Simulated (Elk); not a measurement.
# CrPdO2: which magnetic order is lowest

Wanted: the moments of CrPdO2 and the energy of each order that was tried.

Method: PBE with U = 3.50 eV on Cr d; all-electron APW+lo, Dirac cores, scalar-relativistic bands, in Elk 11.2.3 (patched build).

Experimental background.

For PdCrO2, delafossite (NaCl-flux-grown single crystal, zero field, 2 K), “Magnetic structure of the conductive triangular-lattice antiferromagnet PdCrO2” (2014, arxiv:1403.2804) gives, by single-crystal neutron diffraction, magnetic refinement: moment (ordered moment per Cr, 120-degree structure models (3) and (4)) 2.2 μB [model-dependent refined moment; no uncertainty given; coplanar and non-coplanar models …].

### Step 1. Starting point

The structure is trigonal, space group R-3m (No. 166). The conventional cell has a = 2.944 Å, b = 2.944 Å, c = 18.058 Å, α = 90.00°, β = 90.00°, γ = 120.00°. Nearest to Cr lie 6 O at 1.97 Å. Nearest to Pd lie 2 O at 2.01 Å. O has 3 Cr at 1.97 Å and 1 Pd at 2.01 Å nearest. Farther neighbours and most contacts between anions are not listed.

The cell comes from a database of computed structures and need not be the stable phase.

### Step 2. Run 1 (ferro +)

Parallel moments need no larger cell; this start tests for a ferromagnetic state only. A Hubbard U of customary size acts on the open shell; it was not fitted to this crystal.

The last three numbers of an atom's line are a seed field in its sphere. It points against the wanted moment and shrinks by the factor reducebf each loop.

elk.in reads:

```
tasks
  0

xctype
  20

rgkmax
  7.0

nempty
  8

swidth
  0.000735

reducebf
  0.6

epsengy
  1e-05

maxscl
  100

lmaxi
  3

spinpol
  .true.

sppath
  './'

avec
  2.78178322832 1.60606329560 11.37501297425
  -2.78178322832 1.60606329560 11.37501297425
  0.00000000000 -3.21212659139 11.37501297425

atoms
  3
  'Cr.in'
  1
  0.5000000000 0.5000000000 0.5000000000   0.000000 0.000000 -0.300000
  'Pd.in'
  1
  0.0000000000 0.0000000000 0.0000000000   0.000000 0.000000 0.000000
  'O.in'
  2
  0.8886740900 0.8886740900 0.8886740900   0.000000 0.000000 0.000000
  0.1113259100 0.1113259100 0.1113259100   0.000000 0.000000 0.000000

ngridk
  10 10 10

dft+u
  1 1
  1 2 0.128623 0.000000
```

The run is started by

```console
$ OMP_NUM_THREADS=8 elk
```

Numbers of over 12 decimals in the logs are rounded to 6 here.

The program printed:

```text
Warning(init1): few empty states an atom for a second variation :    8.000000000
 they are its basis, with spin, DFT+U, afieldc (12 by default), in Hartree-Fock and RDMFT; 30 and more for pressures
Warning(gndstate): forces or DFT+U at lmaxo under 8 : 6
  [figures from our tests cut]: type lmaxo 8 and lmaxapw 10

--- INFO.OUT ---
┌─────────────────────────┐
│ Elk code version 11.2.3 │
└─────────────────────────┘

All units are atomic (Hartree, Bohr, etc.)

┌─────────────────────────────────────────────────┐
│ Ground-state run starting from atomic densities │
└─────────────────────────────────────────────────┘

Lattice vectors :
   2.781783228       1.606063296       11.37501297
  -2.781783228       1.606063296       11.37501297
   0.000000000      -3.212126591       11.37501297

Reciprocal lattice vectors :
   1.129344883      0.6520275720      0.1841224364
  -1.129344883      0.6520275720      0.1841224364
 -0.4155244104E-17  -1.304055144      0.1841224363

Unit cell volume      :    304.9222337
Brillouin zone volume :   0.8134868044

Muffin-tin inner radius fraction :   0.1000000000E-01

Nuclei treated as point charges

Species : 1 (Cr)
 parameters loaded from : Cr.in
 name : chromium
 nuclear charge    :   -24.00000000
 electronic charge :    24.00000000
 atomic mass :    94783.09202
 muffin-tin radius :    2.242876965
 number of radial points in muffin-tin :    993
 inner part over the whole radius :   0.9901490982E-02
 number on inner part of muffin-tin    :    698
 approximate nuclear radius :   0.6987106690E-04
 number of mesh points to nuclear radius :    330
 atomic positions (lattice), magnetic fields (Cartesian) :
  1 :   0.00000000  0.00000000  0.00000000    0.00000000  0.00000000 -0.30000000

Species : 2 (Pd)
 parameters loaded from : Pd.in
 name : palladium
 nuclear charge    :   -46.00000000
 electronic charge :    46.00000000
 atomic mass :    193991.7927
 muffin-tin radius :    2.215318780
 number of radial points in muffin-tin :    993
 inner part over the whole radius :   0.9928259364E-02
 number on inner part of muffin-tin    :    704
 approximate nuclear radius :   0.8586907259E-04
 number of mesh points to nuclear radius :    357
 atomic positions (lattice), magnetic fields (Cartesian) :
  1 :   0.50000000  0.50000000  0.50000000    0.00000000  0.00000000  0.00000000

Species : 3 (O)
 parameters loaded from : O.in
 name : oxygen
 nuclear charge    :   -8.000000000
 electronic charge :    8.000000000
 atomic mass :    29165.12205
 muffin-tin radius :    1.433275229
 number of radial points in muffin-tin :    593
 inner part over the whole radius :   0.9934608249E-02
 number on inner part of muffin-tin    :    405
 approximate nuclear radius :   0.5115538663E-04
 number of mesh points to nuclear radius :    176
 atomic positions (lattice), magnetic fields (Cartesian) :
  1 :   0.38867409  0.38867409  0.38867409    0.00000000  0.00000000  0.00000000
  2 :  -0.38867409 -0.38867409 -0.38867409    0.00000000  0.00000000  0.00000000

Total number of atoms per unit cell :    4
Total muffin-tin volume :    117.4681634
 ratio of muffin-tin to unit cell volume :   0.3852397445

Spin treatment :
 spin-polarised
 global magnetic field (Cartesian) :    0.000000000       0.000000000       0.000000000
 collinear magnetisation in z-direction

Number of Bravais lattice symmetries :   12
Number of crystal symmetries         :   12
Crystal has inversion symmetry
Real symmetric eigensolver will be used

k-point grid :     10    10    10
k-point offset :    0.000000000       0.000000000       0.000000000
k-point set is reduced with full crystal symmetry group
Total number of k-points :      116

Muffin-tin radius times maximum |G+k| :    7.000000000
 using average radius
Maximum |G+k| for APW functions       :    3.822658045
Maximum (1/2)|G+k|²                   :    7.306357266
Maximum |G| for potential and density :    12.00000000
Constant for pseudocharge density :    7
 order of it for each species :   14  14  14
 order of it for pair densities of each species (exact exchange by exxq0 0: 14) :   14  14   4
Radial integration step length :    1

G-vector grid sizes :     48    48    48
Number of G-vectors :     8875

Maximum angular momentum used for
 APW functions            :    8
 outer part of muffin-tin :    6
 inner part of muffin-tin :    3

Total nuclear charge    :   -86.00000000
Total core charge       :    42.00000000
Total valence charge    :    44.00000000
Total excess charge     :    0.000000000
Total electronic charge :    86.00000000

Effective Wigner radius, rₛ :   0.9459481757

Number of empty states         :     32
Total number of valence states :    110
Total number of core states    :     42

Third-order local-orbitals added for an l without core states : T
Total number of local-orbitals :     57

Exchange-correlation functional :     20     0     0
 Perdew-Burke-Ernzerhof, Phys. Rev. Lett. 77, 3865 (1996)
 gradient requirement :    1
 generalised gradient approximation (GGA)

DFT+U calculation
 fully localised limit (FLL)
 see Phys. Rev. B 52, R5467 (1995)
 species : 1 (Cr), l = 2, U =   0.12862300, J =   0.00000000

Smearing type :    3
 Fermi-Dirac
Smearing width :   0.7350000000E-03
Effective electronic temperature (K) :    232.0946432

Mixing type :    3
 Broyden mixing, J. Phys. A: Math. Gen. 17, L317 (1984)

Kohn-Sham potential initialised from atomic data

┌──────────────────────────────┐
│ Self-consistent loop started │
└──────────────────────────────┘

┌─────────────────┐
│ Loop number : 1 │
└─────────────────┘

Energies :
 Fermi                       :     0.249328
 sum of occupied eigenvalues :     -3707.3024968186
 electron kinetic            :      6467.8370195400
 core electron kinetic       :      6178.2563683078
 Coulomb                     :     -12506.835348553
 Coulomb potential           :     -9940.2026766489
 nuclear-nuclear             :     -786.96953516410
 electron-nuclear            :     -13519.395016255
 Hartree                     :      1799.5292028666
 Madelung                    :     -7536.7340102281
 xc potential                :     -234.84917933830
 xc effective B-field        :    -0.87962829754245E-01
 external B-field            :      0.000000
 exchange                    :     -205.18845990021
 correlation                 :     -4.064643
 DFT+U                       :     0.158590
 electron entropic           :    -0.17248817584060E-03
 total energy                :     -6248.0930137790
 (external B-field energy excluded from total)

Density of states at Fermi energy :    102.5478300
 (states/Hartree/unit cell)

Estimated indirect band gap :   0.9202010063E-04
 from k-point 82 to k-point 105
[...]
total charge                :    86.00000000
 error                       :   0.5049420692E-02

Moments :
 interstitial                :   0.1149811137
 muffin-tins
  species : 1 (Cr)
   atom 1                    :    1.992820415
  species : 2 (Pd)
   atom 1                    :  -0.8578237449E-01
  species : 3 (O)
   atom 1                    :  -0.2862714642E-02
   atom 2                    :  -0.2862714642E-02
 total in muffin-tins        :    1.901312611
 total moment                :    2.016293725

┌─────────────────┐
│ Loop number : 2 │
└─────────────────┘

Energies :
 Fermi                       :     0.254723
 sum of occupied eigenvalues :     -3707.6984605412
 electron kinetic            :      6469.5637748627
 core electron kinetic       :      6177.5237563283
 Coulomb                     :     -12509.773969906
 Coulomb potential           :     -9934.4120187120
 nuclear-nuclear             :     -786.96953516410
 electron-nuclear            :     -13531.131200623
 Hartree                     :      1808.3267658817
 Madelung                    :     -7542.5679605498
 xc potential                :     -242.74220633124
 xc effective B-field        :    -0.138181
 external B-field            :      0.000000
 exchange                    :     -205.33648944375
 correlation                 :     -4.061038
 DFT+U                       :     0.153786
 electron entropic           :    -0.11167943494901E-03
 total energy                :     -6249.4540483728
 (external B-field energy excluded from total)

Density of states at Fermi energy :    64.03203900
 (states/Hartree/unit cell)

Estimated indirect band gap :   0.6356983322E-03
 from k-point 95 to k-point 105
Estimated direct band gap   :   0.4524934152E-02
 at k-point 36

Charges :
 core                        :    42.00000000
 valence                     :    44.00000000
 interstitial                :    6.714957722
 muffin-tins (core leakage)
  species : 1 (Cr)
   atom 1                    :    22.05322638     ( -0.2194969149E-06)
  species : 2 (Pd)
   atom 1                    :    42.67941542     ( -0.4916086525E-06)
  species : 3 (O)
   atom 1                    :    7.276200242     (  0.5641973457E-06)
   atom 2                    :    7.276200242     (  0.5641973457E-06)
 total in muffin-tins        :    79.28504228
 total calculated charge     :    85.99508419
 total charge                :    86.00000000
 error                       :   0.4915808241E-02

Moments :
 interstitial                :   0.1966168408
 muffin-tins
  species : 1 (Cr)
   atom 1                    :    2.414890064
  species : 2 (Pd)
   atom 1                    :  -0.1391260753E-01
  species : 3 (O)
   atom 1                    :   0.1582367118E-01
   atom 2                    :   0.1582367118E-01
 total in muffin-tins        :    2.432624799
 total moment                :    2.629241640

RMS change in Kohn-Sham potential (target) :    3.366980348     (  0.1000000000E-05)
Absolute change in total energy (target)   :    1.361034594     (  0.1000000000E-04)

[... loops 3 to 26 left out ...]

┌──────────────────┐
│ Loop number : 27 │
└──────────────────┘

Energies :
 Fermi                       :     0.290344
 sum of occupied eigenvalues :     -3702.7004489294
 electron kinetic            :      6483.7609271367
 core electron kinetic       :      6177.3313300894
 Coulomb                     :     -12522.188602465
 Coulomb potential           :     -9912.9699051501
 nuclear-nuclear             :     -786.96953516410
 electron-nuclear            :     -13577.719928265
 Hartree                     :      1842.5008609641
 Madelung                    :     -7565.7036498898
 xc potential                :     -273.30430673360
 xc effective B-field        :    -0.187164
 external B-field            :      0.000000
 exchange                    :     -206.07874628700
 correlation                 :     -4.080120
 DFT+U                       :     0.176411
 electron entropic           :    -0.66102017354026E-04
 total energy                :     -6248.4101974114
 (external B-field energy excluded from total)

Density of states at Fermi energy :    38.18607629
 (states/Hartree/unit cell)

Estimated indirect band gap :   0.2329190750E-03
 from k-point 62 to k-point 71
Estimated direct band gap   :   0.4445309392E-02
 at k-point 106

Charges :
 core                        :    42.00000000
 valence                     :    44.00000000
 interstitial                :    6.255213768
 muffin-tins (core leakage)
  species : 1 (Cr)
   atom 1                    :    22.49631515     ( -0.2195057274E-06)
  species : 2 (Pd)
   atom 1                    :    43.95327701     ( -0.4991844982E-06)
  species : 3 (O)
   atom 1                    :    6.647597037     (  0.5837852584E-06)
   atom 2                    :    6.647597037     (  0.5837852584E-06)
 total in muffin-tins        :    79.74478623
 total calculated charge     :    85.99584510
 total charge                :    86.00000000
 error                       :   0.4154899852E-02

Moments :
 interstitial                :   0.1494463780
 muffin-tins
  species : 1 (Cr)
   atom 1                    :    2.821338208
  species : 2 (Pd)
   atom 1                    :  -0.9253272995E-01
  species : 3 (O)
   atom 1                    :  -0.2210103423E-01
   atom 2                    :  -0.2210103423E-01
 total in muffin-tins        :    2.684603409
 total moment                :    2.834049787

RMS change in Kohn-Sham potential (target) :   0.3552725282E-06 (  0.1000000000E-05)
Absolute change in total energy (target)   :   0.1681710273E-06 (  0.1000000000E-04)

Convergence targets achieved

┌──────────────────┐
│ Loop number : 28 │
└──────────────────┘

Energies :
 Fermi                       :     0.290344
 sum of occupied eigenvalues :     -3702.7004528052
 electron kinetic            :      6483.7609276563
 core electron kinetic       :      6177.3313274784
 Coulomb                     :     -12522.188607803
 Coulomb potential           :     -9912.9699012567
 nuclear-nuclear             :     -786.96953516410
 electron-nuclear            :     -13577.719942933
 Hartree                     :      1842.5008702948
 Madelung                    :     -7565.7036571744
 xc potential                :     -273.30431460631
 xc effective B-field        :    -0.187165
 external B-field            :      0.000000
 exchange                    :     -206.07874663987
 correlation                 :     -4.080120
 DFT+U                       :     0.176411
 electron entropic           :    -0.66098724158823E-04
 total energy                :     -6248.4102025385
 (external B-field energy excluded from total)

Density of states at Fermi energy :    38.18430681
 (states/Hartree/unit cell)

Estimated indirect band gap :   0.2333917669E-03
 from k-point 62 to k-point 71
Estimated direct band gap   :   0.4445786940E-02
 at k-point 106

Charges :
 core                        :    42.00000000
 valence                     :    44.00000000
 interstitial                :    6.255213717
 muffin-tins (core leakage)
  species : 1 (Cr)
   atom 1                    :    22.49631573     ( -0.2195050914E-06)
  species : 2 (Pd)
   atom 1                    :    43.95327708     ( -0.4991859370E-06)
  species : 3 (O)
   atom 1                    :    6.647596737     (  0.5837852475E-06)
   atom 2                    :    6.647596737     (  0.5837852475E-06)
 total in muffin-tins        :    79.74478628
 total calculated charge     :    85.99584510
 total charge                :    86.00000000
 error                       :   0.4154899832E-02

Moments :
 interstitial                :   0.1494471850
 muffin-tins
  species : 1 (Cr)
   atom 1                    :    2.821339797
  species : 2 (Pd)
   atom 1                    :  -0.9253933914E-01
  species : 3 (O)
   atom 1                    :  -0.2210157314E-01
   atom 2                    :  -0.2210157314E-01
 total in muffin-tins        :    2.684597311
 total moment                :    2.834044496

┌──────────────────────────────┐
│ Self-consistent loop stopped │
└──────────────────────────────┘

Warning : forces or DFT+U at lmaxo under 8 : 6

Wrote STATE.OUT
```

Wall time 6.2 min (8 threads of Arm Neoverse V1, shared host); peak memory 0.74 GiB.

Spin moment in the muffin-tin sphere by atom:

```tsv
atom	spin moment in the muffin-tin sphere (μB)
Cr1	2.82
Pd2	-0.09
O3	-0.02
O4	-0.02
```

This step gave:

| Item | Value |
| --- | --- |
| density of states at the Fermi level | 1.403 states/eV/cell |
| moment between the spheres | 0.1494 μB |
| magnetization | 2.834 μB |
| final state | ferromagnetic |

After 28 cycles the largest moment stands at 2.82 μB.

(Part 1 of 2 ends here.)

[Logs and program files are shortened in this print: banners, set-up blocks, solver, clock and traceback lines can be left out without a mark of their own.]

[Logs are printed without paths, hosts, clocks, repeated set-up lines and the standing remarks that a program may print on its own settings, such as how far it seeks lower states.]

[Hosts, paths, dates, database ids (printed as entryN), source tags and the programs' standing remarks are cut or masked in the printed files.]

[Where a cell is said to come from a database of computed structures, the database is the Materials Project.]
